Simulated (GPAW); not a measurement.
# How little is enough? Convergence of the optics of KF (Carobbiite)

Which mesh, basis and number of bands does the spectrum of KF (Carobbiite) need?

Calculated with GPAW 26.7.0; DFT, PBE, plane-wave PAW (GPAW data sets), scalar-relativistic, RPA, optical limit.

### Step 1. Starting point

The structure is cubic, space group Fm-3m (No. 225). Conventional cell: a = 5.344 Å, b = 5.344 Å, c = 5.344 Å, α = 90.00°, β = 90.00°, γ = 90.00°. Nearest to K lie 6 F at 2.67 Å. Nearest to F lie 6 K at 2.67 Å. Farther neighbours and most contacts between anions are not listed.

### Step 2. Ground state

First the ground state: is it a metal or has it a gap?

gs.py reads:

```python
from ase import Atoms
from ase.dft.bandgap import bandgap
from gpaw import GPAW, PW, FermiDirac

atoms = Atoms(['K', 'F'],
              cell=[[0.000000000000, 2.671850000000, 2.671850000000],
                    [2.671850000000, 0.000000000000, 2.671850000000],
                    [2.671850000000, 2.671850000000, 0.000000000000]],
              scaled_positions=[[0.000000000000, 0.000000000000, 0.000000000000],
                                [0.500000000000, 0.500000000000, 0.500000000000]],
              pbc=[True, True, True])
atoms.calc = GPAW(mode=PW(500), xc='PBE', kpts={'size': (7, 7, 7), 'gamma': True},
                  occupations=FermiDirac(0.05), maxiter=150, txt='gs.txt')
print('energy (eV)', atoms.get_potential_energy())
print('Fermi level (eV)', atoms.calc.get_fermi_level())
print('valence electrons', atoms.calc.get_number_of_electrons())
print('gap (eV)', bandgap(atoms.calc, output=None)[0])
print('direct gap (eV)', bandgap(atoms.calc, direct=True, output=None)[0])
atoms.calc.write('gs.gpw')
```

Launch:

```bash
$ OMP_NUM_THREADS=1 python gs.py
```

Numbers of over 12 decimals in the logs are rounded to 6 here.

The program printed:

```text
__  _  _
 | _ |_)|_||  |
 |__||  | ||/\| - 26.7.0

Versions:
  Python: 3.12.14
  ASE:    3.29.0
  Numpy:  2.5.5
  Scipy:  1.18.1
  Libxc:  7.0.0

Input parameters:
  mode=PW(ecut=500.0),
  kpts=MonkhorstPack(size=(7, 7, 7), gamma=True),
  maxiter=150,
  occupations=Occupations(name='fermi-dirac', width=0.05, fixmagmom=False),
  xc=XC(name='PBE')

Diagonalizing LCAO Hamiltonian
Converting LCAO to pw mode

[...]
|          1 |       -19.028 |     2.000 |
|          2 |        -9.732 |     2.000 |
[...]
|          7 |        -0.349 |     2.000 |
|          8 |         5.827 |     0.000 |

Gap: 6.176 eV
Transition (v -> c):
  (s=0, k=0, n=7, [0.00, 0.00, 0.00]) -> (s=0, k=0, n=8, [0.00, 0.00, 0.00])
No difference between direct/indirect transitions

--- standard output ---
energy (eV) -8.312970
Fermi level (eV) 1.445678
valence electrons 16.0
gap (eV) 6.175882
direct gap (eV) 6.175882
[key lines of the parts left out:]
Converged in 9 steps
Free energy:      -8.312970
dipole moment: (-19.464369, -19.464369, -19.464369)  # |e|*Ang
```

The job ended after 3.2 s (1 thread of Arm Neoverse V2, shared host; peak memory 0.13 GiB).

There is a gap, 6.18 eV on this mesh (points off the mesh can give less), so no carriers' term is needed.

### Step 3. Bands for the response

At the fixed density, many empty bands are solved on the mesh of the response, since the spectrum sums over them.

nscf.py reads:

```python
from ase.dft.bandgap import bandgap
from gpaw import GPAW, FermiDirac

calc = GPAW('gs.gpw').fixed_density(kpts={'size': (11, 11, 11), 'gamma': True}, nbands=46, convergence={'bands': 40},
                                    occupations=FermiDirac(0.001), txt='nscf.txt')
print('gap (eV)', bandgap(calc, output=None)[0])
print('direct gap (eV)', bandgap(calc, direct=True, output=None)[0])
print('top band over the Fermi level (eV)', min(calc.get_eigenvalues(kpt=k)[39] for k in range(len(calc.get_ibz_k_points()))) - calc.get_fermi_level())
calc.write('full.gpw', mode='all')
```

Launch:

```bash
$ OMP_NUM_THREADS=1 python nscf.py
```

The program printed:

```text
Diagonalizing LCAO Hamiltonian
Converting LCAO to pw mode
convergence criteria:
- Maximum integral of absolute [eigenst]ate change: 4e-08 eV^2 / valence electron
maximum number of iterations: 150

SCF iterations
|iter     |      energy | eigst |  dens |
|iter:   1||             | +3.82 |       |
|iter:   2||             | +2.47 |       |
|iter:   3||             | +1.40 |       |
[...]
|iter:  13||             | -6.73 |       |
|iter:  14||             | -7.26 |       |
|iter:  15||             | -7.77c|       |
SCF steps: 15
  __  _  _
 | _ |_)|_||  |
 |__||  | ||/\| - 26.7.0

Versions:
  Python: 3.12.14
  ASE:    3.29.0
  Numpy:  2.5.5
  Scipy:  1.18.1
  Libxc:  7.0.0

Input parameters:
  mode=PW(ecut=500.0),
  convergence={'bands': 40},
  gpts=array([20, 20, 20]),
  kpts=MonkhorstPack(size=(11, 11, 11), gamma=True),
  maxiter=150,
  nbands=46,
  occupations=Occupations(name='fermi-dirac', width=0.001, fixmagmom=False),
  parallel={},
  xc=XC(name='PBE')

--- standard output ---
gap (eV) 6.175882
direct gap (eV) 6.175882
top band over the Fermi level (eV) 46.401674
```

Elapsed: 41 s, on 1 thread; peak memory 0.18 GiB.

### Step 4. Dielectric function, RPA

Local fields let the induced charge screen the field inside the cell, which as a rule lowers ε, most along directions where the density is uneven.

df.py reads:

```python
from gpaw.response.df import DielectricFunction

df = DielectricFunction('full.gpw', frequencies={'type': 'nonlinear', 'domega0': 0.03, 'omega2': 8},
                        ecut=60,
                        eta=0.15,
                        nbands=40,
                        txt='df.txt')
for direction in ['x']:
    df.get_dielectric_function(xc='RPA', direction=direction, filename=f'df_{direction}.csv')
```

Launch:

```bash
$ OMP_NUM_THREADS=1 python df.py
```

The program printed:

```text
Using integrator: PointIntegrator
NonLinearFrequencyDescriptor(from 0.000 to 79.533 eV, 519 points)
Nonperiodic BCs:  [False False False]
Using integrator: PointIntegrator
NonLinearFrequencyDescriptor(from 0.000 to 79.533 eV, 519 points)
Nonperiodic BCs:  [False False False]

Calculating chi0 body with:
    Ground state adapter containing:
    Number of spins: 1
    Number of kpoints: 1331
    Number of irreducible kpoints: 56
    Number of completely occupied states: 8
    Number of partially occupied states: 8

    Linear response parametrization:
    q_c: [0.0, 0.0, 0.0]
[...]
Calculating chi0 optical extensions with:
    Ground state adapter containing:
    Number of spins: 1
    Number of kpoints: 1331
    Number of irreducible kpoints: 56
    Number of completely occupied states: 8
    Number of partially occupied states: 8

    Linear response parametrization:
    Number of frequency points: 519
    Planewave cutoff: 60.0
    Number of bands: 40
    Number of planewaves: 51
    Broadening (eta): 0.15
Integrating chi0 head and wings.

Symmetries of q_c:
    Direct symmetries (Uq -> q): 48
    Indirect symmetries (TUq -> q): 0
In total 48 allowed symmetries.

56 groups of equivalent kpoints. 95.792637% reduction.

Integral kind: spectral function wings
```

Run time: 5.9 s. Hardware: 1 thread; peak memory 0.26 GiB.

The Im ε, E ∥ x has structure finer than the step of the table below, so its rows give means over 0.5 eV, whole bins alone (the curve runs from 0 to 15.0 eV). Peaks (eV: height): 10.45: 1.55, 11.79: 1.24, 13.43: 1.11.

Values under the direct gap are tails of Lorentzian lines. Table of Im ε, E ∥ x by photon energy; means over each step:

photon energy (eV), Im ε, E ∥ x and a bar:
```
      0.5       0.00 
      1.0       0.00 
      1.5       0.00 
      2.0       0.00 
      2.5       0.00 
      3.0       0.01 
      3.5       0.01 
      4.0       0.01 
      4.5       0.01 
      5.0       0.02 
      5.5       0.03 #
      6.0       0.07 ##
      6.5       0.24 #####
      7.0       0.39 #########
      7.5       0.44 ##########
      8.0       0.53 ############
      8.5       0.75 #################
      9.0       0.95 #####################
      9.5       1.14 #########################
     10.0       1.35 ##############################
     10.5       1.36 ##############################
     11.0       0.72 ################
     11.5       0.99 ######################
     12.0       1.08 ########################
     12.5       0.81 ##################
     13.0       0.88 ###################
     13.5       0.99 ######################
     14.0       0.66 ###############
     14.5       0.36 ########
```

### Step 5. K-mesh of the sum at mesh points

A plain sum over mesh points converges slowly, because sharp features of the joint density of states are sampled at few places.

df.py: that of step 4 with these lines changed.

```diff
@@ -5,3 +5,3 @@
                         eta=0.15,
-                        nbands=40,
+                        nbands=29,
                         txt='df.txt')
```

Each run of this series follows a band step on its own mesh, and only the first axis is run.

```
k-mesh of the sum at mesh points  electronic dielectric constant ε∞, mean over x, y and z (by symmetry where fewer were run)  against the last (%)  curve against the last (%)   time  memory (GiB)
                           5×5×5                                                                                       1.889                 -0.53                        24.5  7.2 s          0.25
                           6×6×6                                                                                       1.889                 -0.53                        17.5  9.8 s          0.25
                           8×8×8                                                                                       1.889                 -0.54                         7.8   15 s          0.25
                        11×11×11                                                                                       1.899                 +0.00                         0.0   47 s          0.26
```

The curve's departure is the area between Im ε of a run and of the last, over the area under the last, as far as both reach. Times are for 1 thread of Arm Neoverse V2, shared host, the bands' step included.

The Im ε has structure finer than the step of the table below, so its rows give means over 0.5 eV, whole bins alone (the curve runs from 0 to 15.0 eV). Peaks (eV: height): 5×5×5 7.44: 1.14, 9.55: 1.64, 10.52: 1.31, 12.02: 1.20, 12.75: 1.09, 13.69: 1.50; 8×8×8 6.71: 0.485, 7.67: 0.673, 10.38: 1.62, 11.87: 1.29, 13.51: 1.24; 11×11×11 10.45: 1.55, 11.79: 1.24, 13.43: 1.11.

The runs together. Im ε against photon energy; means over each step:

```
photon energy (eV)    5×5×5    8×8×8  11×11×11
               0.5   8.2e-4   8.2e-4    8.2e-4
               1.0  0.00167  0.00167   0.00167
               1.5  0.00258  0.00258   0.00257
               2.0  0.00359  0.00358   0.00357
               2.5  0.00474  0.00473   0.00471
               3.0  0.00611  0.00609   0.00607
               3.5  0.00783  0.00779   0.00777
               4.0   0.0101   0.0100   0.01000
               4.5   0.0134   0.0132    0.0132
               5.0   0.0189   0.0183    0.0182
               5.5   0.0324   0.0287    0.0284
               6.0    0.135   0.0749    0.0714
               6.5    0.117    0.266     0.239
               7.0    0.273    0.315     0.388
               7.5    0.848    0.523     0.443
               8.0    0.276    0.475     0.526
               8.5    0.663    0.765     0.750
               9.0    0.971    0.967     0.946
               9.5     1.41     1.10      1.14
              10.0     1.21     1.36      1.35
              10.5     1.17     1.39      1.36
              11.0    0.904    0.719     0.721
              11.5    0.996    0.996     0.993
              12.0     1.08     1.09      1.08
              12.5    0.865    0.828     0.813
              13.0    0.727    0.846     0.881
              13.5     1.05     1.08     0.987
              14.0    0.809    0.584     0.659
              14.5    0.258    0.410     0.360
```

Even the cheapest run, 5×5×5, lies within 1 % of the last. The curve still moves by 8 % between the last two runs.

### Step 6. Number of bands

Each empty band adds transitions at higher energy and a little to the static response.

df.py: that of step 5 with these lines changed.

```diff
@@ -5,3 +5,3 @@
                         eta=0.15,
-                        nbands=29,
+                        nbands=11,
                         txt='df.txt')
```

The other runs of the series differ from it in this setting alone.

```
number of bands  electronic dielectric constant ε∞, mean over x, y and z (by symmetry where fewer were run)  against the last (%)  time  memory (GiB)
       11 bands                                                                                       1.532                -19.32  44 s          0.24
       13 bands                                                                                       1.656                -12.78  44 s          0.24
       18 bands                                                                                       1.831                 -3.60  44 s          0.25
       27 bands                                                                                       1.885                 -0.71  45 s          0.25
       40 bands                                                                                       1.899                 +0.00  47 s          0.26
```

Times are for 1 thread of Arm Neoverse V2, shared host, the bands' step included.

The runs together. The Im ε by photon energy; read off at these points:

```
photon energy (eV)  11 bands  18 bands  40 bands
               0.0         0         0         0
               0.2    2.8e-4    3.3e-4    3.3e-4
               0.4    5.6e-4    6.6e-4    6.5e-4
               0.6    8.4e-4    1.0e-3    9.8e-4
               0.8   0.00113   0.00133   0.00132
               1.0   0.00142   0.00168   0.00166
               1.2   0.00173   0.00204   0.00202
               1.4   0.00204   0.00241   0.00238
               1.6   0.00237   0.00279   0.00276
               1.8   0.00271   0.00319   0.00315
               2.0   0.00308   0.00361   0.00356
               2.2   0.00346   0.00405   0.00400
               2.4   0.00387   0.00452   0.00446
               2.6   0.00432   0.00502   0.00495
               2.8   0.00479   0.00556   0.00549
               3.0   0.00532   0.00614   0.00606
               3.2   0.00589   0.00678   0.00669
               3.4   0.00652   0.00748   0.00738
               3.6   0.00723   0.00825   0.00814
               3.8   0.00803   0.00912   0.00900
               4.0   0.00894    0.0101   0.00996
               4.2   0.00999    0.0112    0.0111
               4.4    0.0112    0.0125    0.0124
               4.6    0.0127    0.0141    0.0139
               4.8    0.0145    0.0160    0.0157
               5.0    0.0167    0.0183    0.0180
               5.2    0.0196    0.0213    0.0210
               5.4    0.0236    0.0254    0.0251
```

From 27 bands on, the result stays within 1 % of the last run, at 97 % of its time.

### Step 7. Local-field cutoff

This series holds local fields. The dielectric matrix grows with this cutoff, and its cost grows faster.

df.py reads:

```python
from gpaw.response.df import DielectricFunction

df = DielectricFunction('full.gpw', frequencies={'type': 'nonlinear', 'domega0': 0.03, 'omega2': 8},
                        ecut=10,
                        eta=0.15,
                        nbands=40,
                        txt='df.txt')
for direction in ['x']:
    df.get_dielectric_function(xc='RPA', direction=direction, filename=f'df_{direction}.csv')
```

The other runs of the series differ from it in this setting alone.

```
local-field cutoff  electronic dielectric constant ε∞, mean over x, y and z (by symmetry where fewer were run)  against the last (%)  main peak (eV)  curve against the last (%)  time  memory (GiB)
             10 eV                                                                                       2.095                +10.76           10.42                        13.0  46 s           0.2
             20 eV                                                                                       2.084                +10.19           10.43                        18.9  46 s           0.2
             40 eV                                                                                       1.936                 +2.34           10.45                         6.1  46 s           0.2
             60 eV                                                                                       1.899                 +0.38           10.45                         3.4  47 s          0.26
            100 eV                                                                                       1.898                 +0.32           10.45                         3.1  47 s           0.3
            150 eV                                                                                       1.892                 +0.00           10.47                         0.0  53 s          0.87
```

Times are for 1 thread of Arm Neoverse V2, shared host, the bands' step included.

The Im ε has structure finer than the step of the table below, so its rows give means over 0.5 eV, whole bins alone (the curve runs from 0 to 15.0 eV). Peaks (eV: height): 10 eV 10.45: 1.66, 11.79: 1.35, 13.43: 1.22; 60 eV 10.45: 1.55, 11.79: 1.24, 13.43: 1.11; 150 eV 10.45: 1.55, 11.87: 1.33, 13.43: 1.09.

The runs together. Im ε against photon energy; means over each step:

```
photon energy (eV)    10 eV    60 eV   150 eV
               0.5   9.7e-4   8.2e-4   8.0e-4
               1.0  0.00197  0.00167  0.00163
               1.5  0.00303  0.00257  0.00252
               2.0  0.00420  0.00357  0.00349
               2.5  0.00554  0.00471  0.00460
               3.0  0.00712  0.00607  0.00593
               3.5  0.00907  0.00777  0.00757
               4.0   0.0116  0.01000  0.00972
               4.5   0.0152   0.0132   0.0128
               5.0   0.0208   0.0182   0.0176
               5.5   0.0321   0.0284   0.0272
               6.0   0.0786   0.0714   0.0672
               6.5    0.260    0.239    0.223
               7.0    0.423    0.388    0.362
               7.5    0.489    0.443    0.414
               8.0    0.587    0.526    0.498
               8.5    0.864    0.750    0.720
               9.0     1.10    0.946    0.920
               9.5     1.31     1.14     1.12
              10.0     1.52     1.35     1.33
              10.5     1.43     1.36     1.37
              11.0    0.776    0.721    0.726
              11.5     1.14    0.993    0.971
              12.0     1.12     1.08     1.20
              12.5    0.892    0.813    0.862
              13.0    0.997    0.881    0.869
              13.5     1.08    0.987    0.976
              14.0    0.723    0.659    0.657
              14.5    0.399    0.360    0.359
```

From 60 eV on, the result stays within 1 % of the last run, at 87 % of its time. The whole curve is within 5 % from 60 eV on. The first run holds no local fields at all, since the cutoff lies under the shortest reciprocal vector.

### Step 8. Results

```yaml
k_mesh_of_the_sum_at_mesh_points: 5×5×5 (1.889, 7.2 s)
number_of_bands: 27 bands (1.885, 45 s)
local_field_cutoff: 60 eV (1.899, 47 s)
```

What this shows: Settings that hold the static response within 1 %: number of bands: 27 bands; local-field cutoff: 60 eV; k-mesh of the sum at mesh points: 5×5×5. The static response is most sensitive to the number of bands, where the cheapest run is off by 19.3 %. For the whole curve within 5 %: local-field cutoff: 60 eV. Converging each setting alone doesn't prove that they hold together. Convergence concerns the numerics only. Excitons and phonon-assisted transitions are missing; PBE gaps are as a rule too small, which pulls the onset down and ε∞ up. The sum runs over mesh points, so small or evenly spaced maxima can still be ripples of the mesh. In this version of GPAW the matrix elements of the optical limit are incomplete, which can lower ε − 1 by up to a tenth where first-row anions or d states rule, and shift it by more in d metals.

[Machine, clock and banner lines and Python warnings are left out of the logs.]

[Logs are printed without paths, hosts, clocks, repeated set-up lines and the standing remarks that a program may print on its own settings, such as how far it seeks lower states.]

[Hosts, paths, dates, database ids (printed as entryN), source tags and the programs' standing remarks are cut or masked in the printed files.]
